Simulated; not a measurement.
# Cd_i (6-fold void) in CdS (P6_3mc), charge 0

Wanted: the geometry of Cd_i (6-fold void) at charge 0 in CdS (P6_3mc), and the states that it brings. We take a cell of 72 host atoms with 1 Cd put in.

Program: an electronic-structure code. Level of theory: plane-wave PAW DFT, r2SCAN; relaxation and single points of a defect supercell. Results are calculated unless marked as measured.

### 1. The starting structure

The cell holds 73 atoms: 37 Cd and 36 S. Cell: a = 12.492 Å, b = 12.492 Å, c = 13.535 Å, α = 90.0°, β = 90.0°, γ = 120.0°. It derives from CdS (space group P6_3mc). Nearest the centre at fractional (0.279, 0.721, 0.094): Cd73 at 0.00 Å, S23 at 2.44 Å, Cd17 at 2.44 Å, Cd10 at 2.44 Å, Cd42 at 2.44 Å, S12 at 2.44 Å, S44 at 2.44 Å, S15 at 3.80 Å.

Coordinates:

```xyz
73
Lattice="12.4917 0.0000 0.0000 -6.2458 10.8181 0.0000 0.0000 0.0000 13.5350" Properties=species:S:1:pos:R:3 pbc="T T T"
Cd    2.0819    1.2020    3.3845
Cd    0.0000    2.4040    0.0007
S     2.0819    1.2020    5.9344
S     0.0000    2.4040    2.5506
Cd    2.0819    1.2020   10.1520
Cd    0.0000    2.4040    6.7682
S     2.0819    1.2020   12.7019
S     0.0000    2.4040    9.3181
Cd    0.0000    4.8080    3.3845
Cd   -2.0819    6.0101    0.0007
S     0.0000    4.8080    5.9344
S    -2.0819    6.0101    2.5506
Cd    0.0000    4.8080   10.1520
Cd   -2.0819    6.0101    6.7682
S     0.0000    4.8080   12.7019
S    -2.0819    6.0101    9.3181
Cd   -2.0819    8.4141    3.3845
Cd   -4.1639    9.6161    0.0007
S    -2.0819    8.4141    5.9344
S    -4.1639    9.6161    2.5506
Cd   -2.0819    8.4141   10.1520
Cd   -4.1639    9.6161    6.7682
S    -2.0819    8.4141   12.7019
S    -4.1639    9.6161    9.3181
Cd    6.2458    1.2020    3.3845
Cd    4.1639    2.4040    0.0007
S     6.2458    1.2020    5.9344
S     4.1639    2.4040    2.5506
Cd    6.2458    1.2020   10.1520
Cd    4.1639    2.4040    6.7682
S     6.2458    1.2020   12.7019
S     4.1639    2.4040    9.3181
Cd    4.1639    4.8080    3.3845
Cd    2.0819    6.0101    0.0007
S     4.1639    4.8080    5.9344
S     2.0819    6.0101    2.5506
Cd    4.1639    4.8080   10.1520
Cd    2.0819    6.0101    6.7682
S     4.1639    4.8080   12.7019
S     2.0819    6.0101    9.3181
Cd    2.0819    8.4141    3.3845
Cd    0.0000    9.6161    0.0007
S     2.0819    8.4141    5.9344
S     0.0000    9.6161    2.5506
Cd    2.0819    8.4141   10.1520
Cd    0.0000    9.6161    6.7682
S     2.0819    8.4141   12.7019
S     0.0000    9.6161    9.3181
Cd   10.4097    1.2020    3.3845
Cd    8.3278    2.4040    0.0007
S    10.4097    1.2020    5.9344
S     8.3278    2.4040    2.5506
Cd   10.4097    1.2020   10.1520
Cd    8.3278    2.4040    6.7682
S    10.4097    1.2020   12.7019
S     8.3278    2.4040    9.3181
Cd    8.3278    4.8080    3.3845
Cd    6.2458    6.0101    0.0007
S     8.3278    4.8080    5.9344
S     6.2458    6.0101    2.5506
Cd    8.3278    4.8080   10.1520
Cd    6.2458    6.0101    6.7682
S     8.3278    4.8080   12.7019
S     6.2458    6.0101    9.3181
Cd    6.2458    8.4141    3.3845
Cd    4.1639    9.6161    0.0007
S     6.2458    8.4141    5.9344
S     4.1639    9.6161    2.5506
Cd    6.2458    8.4141   10.1520
Cd    4.1639    9.6161    6.7682
S     6.2458    8.4141   12.7019
S     4.1639    9.6161    9.3181
Cd   -1.0196    7.8007    1.2757
```

Known beforehand: the electronic dielectric constant, (6.29, 6.29, 6.38), and the static one, (9.82, 9.82, 10.49), computed on the host (DFPT, PBEsol, on the r2SCAN cell), and a cell off the functional's own equilibrium shifts the ionic part.

The cell's shortest repeat is 12.5 Å.

### 2. Relaxation, r2SCAN

Random displacements of about 0.05 Å break the site symmetry at the start, so that the relaxation can reach a distorted minimum if there is one. Forces are taken at one point at (¼, ¼, ¼).

q0.relax/input.yaml

```yaml
crystal:
  lattice:
    - [4.16389271, -3.0e-08, 0.0]
    - [-2.08194633, 3.60603688, 0.0]
    - [0.0, 0.0, 6.76750797]
  atoms:
    - { symbol: Cd, position: [0.66666667, 0.33333333, 0.50010522] }
    - { symbol: Cd, position: [0.33333333, 0.66666667, 0.00010522] }
    - { symbol: S, position: [0.66666667, 0.33333333, 0.87689478] }
    - { symbol: S, position: [0.33333333, 0.66666667, 0.37689478] }
  supercell: [3, 3, 2]
  defects:
    - { interstitial: { symbol: Cd, position: [0.278919, 0.721081, 0.09425] } }
basis:
  ecutwfc: 500
  xc_grid: 2
hamiltonian:
  xc: r2scan
  pseudopotentials: { kind: paw, paw: { folder: soft_1 } }
kpoints:
  mp_grid: { grid: [1, 1, 1], shift: [0.25, 0.25, 0.25] }
scf:
  occupations: { method: fixed }
  max_iter: 60
output:
  forces: true
  charged_corrections: { epsilon: [6.29, 6.29, 6.38], static_epsilon: [9.82, 9.82, 10.49] }
relax:
  f_tol: 0.02
  max_steps: 80
  random_displacement: { amplitude: 0.05, seed: 5926 }
checkpoint:
  write: "../q0.relax.run"
  compress: false
  write_wavefunctions: true
  write_every: 100000
```

Command:

```console
$ dft run input.yaml --threads 32 --pin off --max-ram 56524MiB --backend cuda --events-out ev --progress --plain --runs-dir out --max-vram 78GiB
```

Numbers of over 12 decimals in the logs are rounded to 6 here.

The program printed:

```text
[... repeated set-up lines and file paths are left out, and long positions are rounded to six places ...]
Engine: dft, aarch64-unknown-linux-gnu
Pseudopotentials: kind: paw
Pseudopotential: Cd, paw, valence charge 20, recommended cutoff 500 eV (meta_gga), soft_1/Cd.paw
Pseudopotential: S, paw, valence charge 6, recommended cutoff 500 eV (meta_gga), soft_1/S.paw
Functional definition: r2SCAN
  parameter k0 = 0.174
  parameter k1 = 0.065
  parameter a1 = 4.9479
  exchange = r2scan_x(k0 = k0, k1 = k1, a1 = a1)
  correlation = r2scan_c
[...]
Crystal: 73 atoms, lattice volume = 1829.073 Å³
Basis set: ecut = 500 eV, 46549 PW (Γ), exchange–correlation on 192×192×200 points (8 copies of the dense FFT grid, shifted against one another)
Bands: 574, of which v1, the nominal top of the filled ones, is band 478 counted from 1 (477 counted from 0)
Symmetry: 1 space group operations
k-points: 1
Non-local potential: Cd, projectors of the file, l = 0: 3, l = 1: 2, l = 2: 2, l = 3: 1
Non-local potential: S, projectors of the file, l = 0: 2, l = 1: 2, l = 2: 1
PAW form: soft (Blöchl's): semilocal exchange-correlation on the pseudo side does not see the compensation charge
PAW frozen core: Cd, regenerated for the run's functional (the file was generated under x = pbe(κ = 0.804, μ = 0.219515), c = pbe(β = 0.066725))
PAW frozen core: S, regenerated for the run's functional (the file was generated under x = pbe(κ = 0.804, μ = 0.219515), c = pbe(β = 0.066725))
PAW one-centre angular grid: Cd, 590 points (default); XC on 160 Gauss nodes
PAW one-centre angular grid: S, 302 points (default); XC on 160 Gauss nodes
Initial density: superposition of atomic densities (chi_scale 0.1, normalization cell, long waves kept (reshape's long-wave potential 0.18 eV rms))
Initial wavefunctions: pseudopotential atomic-orbital guess
[...]
Functional: x = r2scan, c = r2scan; τ floored in thin density (d = 2e-4 eV/Å³)
iter 1 solved again at ethr=1.56e-3 eV; its pass at ethr=3.10e-3 eV (dr2=1.49e1 eV) is discarded
SCF iter   1: F=—  HF=-338586.907245 eV  |F-HF|=—  |Δ(HF+E_count)|=         —  Δρ=3.07e-2  dr2=1.50e1  dr2_τ=6.11e-1  ethr=1.56e-3  ⟨swp⟩=1.0  Hψ=2506  notcnv=0  defer=92
preconditioner: auto → Resta (q_TF=auto, 2.449 Å⁻¹)  ε∞=4.3  [insulator: Δε(μ)=0.847 eV  Ē_g=12.286 eV  n_scr=454 (ndim 8)  ℏωp=22.3 eV  f_vac=0.080  ε∞_Penn≈4.3]
SCF iter   2: F=—  HF=-338586.287428 eV  |F-HF|=—  |Δ(HF+E_count)|=   6.20e-1  Δρ=1.55e-2  dr2=3.54e0  dr2_τ=3.14e-1  ethr=1.56e-3  ⟨swp⟩=3.0  Hψ=779  notcnv=0  defer=94
[...]
SCF iter   8: F=-338587.141578 eV  HF=-338587.141578 eV  |F-HF|=1.27e-7  |Δ(HF+E_count)|=   1.93e-5  Δρ=9.27e-6  dr2=2.64e-6  dr2_τ=1.00e-7  ethr=1.05e-9  ⟨swp⟩=5.0  Hψ=1865  notcnv=0
SCF 1 converged in 8 iterations: F = -338587.141578 eV  dr2 = 2.64e-6
  greatest PAW one-centre occupation: 1.002 electrons in one spin orbital (limit 2), on the Cd atom at site 72 (counted from 0), in its partial waves of l = 0
relax step   1: F+E_penalty+E_count = -338587.14157765 eV  Δ(F+E_penalty+E_count) = +0.000e0 eV  max|allowed force component| = 3.226e0 eV/Å  Δτ_max = 0.0000 Å  (8 SCF iters, dr2 threshold 1.00e-5 eV, accepted)
[... the SCF cycles and remarks between the steps are left out from here to the last step ...]
relax step   2: F+E_penalty+E_count = -338589.81669208 eV  Δ(F+E_penalty+E_count) = -2.675e0 eV  max|allowed force component| = 1.370e0 eV/Å  Δτ_max = 0.1959 Å  (6 SCF iters, dr2 threshold 1.00e-4 eV, accepted)
relax step   3: F+E_penalty+E_count = -338590.29173098 eV  Δ(F+E_penalty+E_count) = -4.750e-1 eV  max|allowed force component| = 9.235e-1 eV/Å  Δτ_max = 0.1949 Å  (5 SCF iters, dr2 threshold 1.00e-4 eV, accepted)
relax step   4: F+E_penalty+E_count = -338590.53074062 eV  Δ(F+E_penalty+E_count) = -2.390e-1 eV  max|allowed force component| = 6.379e-1 eV/Å  Δτ_max = 0.1950 Å  (5 SCF iters, dr2 threshold 1.00e-4 eV, accepted)
relax step   5: F+E_penalty+E_count = -338590.69133792 eV  Δ(F+E_penalty+E_count) = -1.606e-1 eV  max|allowed force component| = 4.639e-1 eV/Å  Δτ_max = 0.2000 Å  (5 SCF iters, dr2 threshold 1.00e-4 eV, accepted)
relax step   6: F+E_penalty+E_count = -338590.81150962 eV  Δ(F+E_penalty+E_count) = -1.202e-1 eV  max|allowed force component| = 2.310e-1 eV/Å  Δτ_max = 0.2000 Å  (6 SCF iters, dr2 threshold 1.00e-4 eV, accepted)
relax step   7: F+E_penalty+E_count = -338590.85495009 eV  Δ(F+E_penalty+E_count) = -4.344e-2 eV  max|allowed force component| = 3.018e-2 eV/Å  Δτ_max = 0.1759 Å  (6 SCF iters, dr2 threshold 1.32e-5 eV, accepted)
relax step   8: F+E_penalty+E_count = -338590.85588449 eV  Δ(F+E_penalty+E_count) = -9.344e-4 eV  max|allowed force component| = 2.201e-2 eV/Å  Δτ_max = 0.0143 Å  (7 SCF iters, accepted)
[...]
SCF 9 converged in 7 iterations: F = -338590.856287 eV  dr2 = 1.60e-8
relax step   9: F+E_penalty+E_count = -338590.85628674 eV  Δ(F+E_penalty+E_count) = -4.023e-4 eV  max|allowed force component| = 1.354e-2 eV/Å  Δτ_max = 0.0129 Å  (7 SCF iters, accepted)
[...]
SCF 10 converged in 2 iterations: F = -338590.856287 eV  dr2 = 5.18e-9
[...]
SCF converged after 2 iterations
[...]
- { symbol: Cd, position: [0.219891, 0.780703, 0.253471] }
    - { symbol: Cd, position: [0.109631, 0.890384, -0.001443] }
    - { symbol: S, position: [0.221085, 0.779242, 0.440671] }
    - { symbol: S, position: [0.110280, 0.889940, 0.187492] }
    - { symbol: Cd, position: [0.221138, 0.779244, 0.744098] }
    - { symbol: Cd, position: [0.108967, 0.891184, 0.498711] }
    - { symbol: S, position: [0.218286, 0.782132, 0.931117] }
    - { symbol: S, position: [0.109483, 0.890768, 0.686198] }
    - { symbol: Cd, position: [0.560270, 0.120663, 0.257216] }
    - { symbol: Cd, position: [0.443416, 0.222808, 0.000907] }
    - { symbol: S, position: [0.556660, 0.114869, 0.444367] }
    - { symbol: S, position: [0.444563, 0.222807, 0.189002] }
    - { symbol: Cd, position: [0.555146, 0.110070, 0.749706] }
    - { symbol: Cd, position: [0.441776, 0.222173, 0.504417] }
    - { symbol: S, position: [0.556066, 0.113622, 0.938525] }
    - { symbol: S, position: [0.443497, 0.221886, 0.691846] }
    - { symbol: Cd, position: [0.559387, 0.440655, 0.256815] }
    - { symbol: Cd, position: [0.444797, 0.554971, -0.007543] }
    - { symbol: S, position: [0.556553, 0.443747, 0.444014] }
    - { symbol: S, position: [0.449391, 0.550632, 0.195096] }
    - { symbol: Cd, position: [0.555295, 0.444912, 0.749613] }
    - { symbol: Cd, position: [0.444401, 0.555721, 0.498645] }
    - { symbol: S, position: [0.555964, 0.444143, 0.938409] }
    - { symbol: S, position: [0.444602, 0.555301, 0.686781] }
    - { symbol: Cd, position: [0.558655, 0.779881, 0.253552] }
    - { symbol: Cd, position: [0.445106, 0.892343, -0.006530] }
    - { symbol: S, position: [0.555730, 0.778904, 0.440667] }
    - { symbol: S, position: [0.449314, 0.900672, 0.196303] }
    - { symbol: Cd, position: [0.558398, 0.779104, 0.743161] }
    - { symbol: Cd, position: [0.444157, 0.890935, 0.498593] }
    - { symbol: S, position: [0.561900, 0.781871, 0.930044] }
    - { symbol: S, position: [0.444594, 0.889543, 0.686824] }
    - { symbol: Cd, position: [0.888808, 0.111363, 0.248627] }
    - { symbol: Cd, position: [0.777535, 0.222948, 0.000508] }
    - { symbol: S, position: [0.887796, 0.112231, 0.436913] }
    - { symbol: S, position: [0.777824, 0.222480, 0.188537] }
    - { symbol: Cd, position: [0.889590, 0.110426, 0.751255] }
    - { symbol: Cd, position: [0.778346, 0.221980, 0.504649] }
    - { symbol: S, position: [0.888097, 0.111863, 0.939308] }
    - { symbol: S, position: [0.778253, 0.222040, 0.691993] }
    - { symbol: Cd, position: [0.879807, 0.440207, 0.257019] }
    - { symbol: Cd, position: [0.777322, 0.556635, 0.000805] }
    - { symbol: S, position: [0.885390, 0.443515, 0.444112] }
    - { symbol: S, position: [0.777270, 0.555486, 0.188891] }
    - { symbol: Cd, position: [0.890277, 0.445164, 0.749720] }
    - { symbol: Cd, position: [0.778182, 0.558414, 0.504413] }
    - { symbol: S, position: [0.886969, 0.444386, 0.938509] }
    - { symbol: S, position: [0.778289, 0.556650, 0.691870] }
    - { symbol: Cd, position: [0.888314, 0.777357, 0.248682] }
    - { symbol: Cd, position: [0.777654, 0.889855, -0.001160] }
    - { symbol: S, position: [0.887743, 0.777305, 0.436961] }
    - { symbol: S, position: [0.777670, 0.889277, 0.187687] }
    - { symbol: Cd, position: [0.889606, 0.779039, 0.751201] }
    - { symbol: Cd, position: [0.779598, 0.890917, 0.498285] }
    - { symbol: S, position: [0.887837, 0.777799, 0.939279] }
    - { symbol: S, position: [0.781160, 0.890726, 0.685777] }
    - { symbol: Cd, position: [0.333170, 0.667575, 0.102580] }
```

Run time: 17 s. Hardware: 1 × NVIDIA GB200 with 32 threads of Arm Neoverse V2, shared host; peak memory 2.8 GiB.

Step by step:

| step | energy less that of the first step (eV) | largest force component (eV/Å) |
| --- | --- | --- |
| 1 | 0.0000 | 3.2258 |
| 2 | -2.6751 | 1.3698 |
| 3 | -3.1502 | 0.9235 |
| 4 | -3.3892 | 0.6379 |
| 5 | -3.5498 | 0.4639 |
| 6 | -3.6699 | 0.2310 |
| 7 | -3.7134 | 0.0302 |
| 8 | -3.7143 | 0.0220 |
| 9 | -3.7147 | 0.0135 |

The atoms that moved most (Å, from the sites as typed, ahead of the random displacement, the mean shift of all atoms taken out):

| atom | dx | dy | dz | length |
| --- | --- | --- | --- | --- |
| Cd73 | 1.006 | -0.577 | 0.110 | 1.165 |
| S44 | -0.019 | 0.130 | 0.103 | 0.167 |
| S12 | -0.120 | -0.045 | 0.102 | 0.164 |
| Cd25 | -0.007 | 0.105 | 0.094 | 0.141 |
| S23 | -0.082 | 0.049 | -0.102 | 0.140 |
| Cd57 | -0.093 | -0.044 | 0.091 | 0.138 |
| S15 | -0.018 | -0.069 | -0.117 | 0.137 |
| S47 | 0.048 | 0.046 | -0.117 | 0.134 |

The largest force component ends at 0.0135 eV/Å, within the tolerance of 0.02 eV/Å. The energy fell by 3.71 eV, counted from the randomly displaced start.

Neighbours of Cd73 at the end:

| atom | distance (Å) |
| --- | --- |
| S36 | 2.816 |
| S44 | 2.823 |
| S12 | 2.825 |
| Cd10 | 2.844 |
| Cd42 | 2.845 |
| Cd34 | 2.847 |
| Cd41 | 3.182 |
| Cd9 | 3.186 |
| Cd17 | 3.189 |

### 3. Levels and charges at this geometry

Defect states can disperse in a cell of this size, so the energy is taken again at a 2×2×2 shifted mesh, on the relaxed structure. This run also reports how far each state near the gap is spread.

The sampling is now a 2×2×2 shifted mesh.

q0.point/input.yaml

```yaml
crystal:
  checkpoint: "../q0.relax.run"
  host: checkpoint
basis:
  ecutwfc: 500
  xc_grid: 2
hamiltonian:
  xc: r2scan
  pseudopotentials: { kind: paw, paw: { folder: soft_1 } }
kpoints:
  mp_grid: { grid: [2, 2, 2], shift: [0.5, 0.5, 0.5] }
scf:
  occupations: { method: fermi_dirac, width: 0.01 }
  max_iter: 60
output:
  forces: true
  eigenvalues: true
  charged_corrections:
    epsilon: [6.29, 6.29, 6.38]
    static_epsilon: [9.82, 9.82, 10.49]
    defect_position: [0.278919, 0.721081, 0.09425]
  eigenstates: { localisation: true }
  populations: true
  band_densities: [{ bands: [v1, v1] }, { bands: [c1, c1] }]
  write_density: true
  write_potential: true
  volumetric_format: npy
checkpoint:
  read: "../q0.relax.run"
  write: "../q0.point.run"
  compress: false
  write_wavefunctions: false
  write_every: 100000
```

The program printed:

```text
[...]
crystal.checkpoint: the structure is that of <dir>, a `relax` run, at its step 9: its result, under r2scan at a charge of 0 e; 73 atoms read, 0 with a starting moment; crystal.structure_sha256 for this input is
[...]
Crystal: 73 atoms, lattice volume = 1829.073 Å³
Basis set: ecut = 500 eV, 46549 PW (Γ), exchange–correlation on 192×192×200 points (8 copies of the dense FFT grid, shifted against one another)
Bands: 574, of which v1, the nominal top of the filled ones, is band 478 counted from 1 (477 counted from 0)
Symmetry: 1 space group operations
[...]
k-points: 4 of 8 (time reversal used)
[...]
Stability of the state it starts from, as read at its close in the unpolarized treatment: not read negative (Ritz values of 1 − χ₀K, real part plus size of imaginary part, from 0.92 to 1.1, by its mixing steps under no symmetry)
[...]
SCF iter   7: F=-338590.184598 eV  HF=-338590.184598 eV  |F-HF|=4.42e-9  |Δ(HF+E_count)|=   2.29e-8  Δρ=9.21e-7  dr2=2.19e-8  dr2_τ=1.03e-9  ethr=1.05e-11  ⟨swp⟩=18.0  Hψ=30361  notcnv=0
SCF 1 converged in 7 iterations: F = -338590.184598 eV  dr2 = 2.19e-8
[...]
SCF converged after 7 iterations
[...]
--- Löwdin populations: 73 sites ---
  site symbol       q [e]
     0     Cd     18.7007
     1     Cd     18.7031
  [... 6 atoms left out ...]
     8     Cd     18.7219
     9     Cd     18.7515
  [... 1 atom left out ...]
    11      S      7.1280
  [... 4 atoms left out ...]
    16     Cd     18.7217
  [... 5 atoms left out ...]
    22      S      7.1143
  [... 10 atoms left out ...]
    33     Cd     18.7507
  [... 6 atoms left out ...]
    40     Cd     18.7222
    41     Cd     18.7514
  [... 1 atom left out ...]
    43      S      7.1281
  [... 28 atoms left out ...]
    72     Cd     19.4774
  spilling = 0.007149 (of n_electrons = 956.000000)
--- Band densities, each state counted as filled ---
  window                                       electrons  max residual (eV)  cut levels
  bands: [v1, v1]                               2.000000             2.6e-9           0
  bands: [c1, c1]                               2.000000             1.9e-4           0
```

The job ended after 8.1 s (1 × NVIDIA GB200 with 32 threads; peak memory 4.2 GiB).

Under r2SCAN at a 2×2×2 shifted mesh the largest force component on this structure is 0.10 eV/Å.

From eigenstates.tsv, first k-point; energies on the run's zero. The participation number counts the atoms that a state is spread over, of 73; bands count from 0.

| spin | band | energy (eV) | occupation | participation | largest share on | share |
| --- | --- | --- | --- | --- | --- | --- |
| both | 472 | 6.101 | 2.00 | 46.7 | S71 | 0.04 |
| both | 473 | 6.122 | 2.00 | 45.9 | S24 | 0.04 |
| both | 474 | 6.134 | 2.00 | 48.9 | S40 | 0.04 |
| both | 475 | 6.277 | 2.00 | 51.0 | S55 | 0.03 |
| both | 476 | 6.316 | 2.00 | 50.0 | S24 | 0.03 |
| both | 477 | 8.190 | 2.00 | 8.7 | Cd73 | 0.29 |
| both | 478 | 9.297 | 0.00 | 69.7 | Cd73 | 0.03 |
| both | 479 | 9.742 | 0.00 | 57.3 | Cd33 | 0.04 |
| both | 480 | 9.823 | 0.00 | 51.1 | Cd9 | 0.05 |
| both | 481 | 10.035 | 0.00 | 40.0 | Cd41 | 0.06 |
| both | 482 | 10.119 | 0.00 | 40.6 | Cd10 | 0.08 |

Under r2SCAN at the first k-point of a 2×2×2 shifted mesh, the highest filled state is spread over 9 of 73 atoms, and the lowest empty one, 1.11 eV above it, is spread over 70 of 73 atoms.

Löwdin populations of the atoms near the centre, and their excess over far atoms of the same element, which can also hold differences between inequivalent host sites (the log counts sites from 0):

| atom | distance from the centre (Å) | electrons | excess |
| --- | --- | --- | --- |
| Cd73 | 1.17 | 19.477 | 0.776 |
| Cd10 | 2.50 | 18.751 | 0.050 |
| Cd17 | 2.51 | 18.722 | 0.020 |
| Cd42 | 2.51 | 18.751 | 0.050 |
| S23 | 2.57 | 7.114 | -0.002 |
| S12 | 2.58 | 7.128 | 0.012 |
| S44 | 2.59 | 7.128 | 0.012 |
| Cd34 | 3.85 | 18.751 | 0.049 |

From the caveats of place-levels on the r2SCAN run of this state at a 2×2×2 shifted mesh, each cut to its opening words:

- charge 0: its displacements don't fall off away from the defect: farther atoms stand 0.045 Å off the host's places

### 4. What came out

```yaml
charge: 0
total_moment: none, the run has no spin polarisation
energy_gained_in_the_first_finished_relaxation_of_this_state_as_set_up: 3.71 eV, from the start as set up
largest_displacement_from_the_places_given_at_the_start: 1.16 Å
neighbours_of_cd73: S 2.82, S 2.82, S 2.82, Cd 2.84, Cd 2.84, Cd 2.85 Å
highest_filled_state_at_the_first_k_point: spread over 9 of 73 atoms
lowest_empty_state_at_the_first_k_point: 1.11 eV above it, spread over 70 of 73 atoms
```

In words: At charge 0 the cell relaxes by 3.71 eV from its start (a figure that depends in part on that start) in its first finished relaxation; after the last one (r2SCAN) atoms stand up to 1.16 Å from the places given at the start; at the first k-point the highest filled state is spread over 9 of 73 atoms and the lowest empty one lies 1.11 eV above it. place-levels (r2SCAN) holds charge 0 at 0 μB, and puts (+1/0) at 1.70 eV (no change of the lowest state) and (0/−1) at 1.65 eV (with band filling) (no change of the lowest state) above the valence top, with a gap of 1.63 eV. The energy fell by 3.715 eV from the randomly displaced start; against the sites as typed, Cd73 ends farthest off, by 1.16 Å, once the mean shift is taken out. Cd73 ends 1.17 Å from where it was put, so the defect's name tells the start alone. Keep in mind: r2SCAN makes the gap too small and tends to spread out bound carriers; spin–orbit coupling, which can matter with heavy atoms, is left out.

[Logs are printed without paths, hosts, clocks, repeated set-up lines and the standing remarks that a program may print on its own settings, such as how far it seeks lower states.]

[Hosts, paths, dates, database ids (printed as entryN), source tags and the programs' standing remarks are cut or masked in the printed files.]

[A defect's name tells the site on which it was built; relaxed atoms can leave that site.]

[For some hosts the program warned that the k-mesh of the response run may be too coarse for force constants and the static dielectric constant; such warnings are not shown here.]
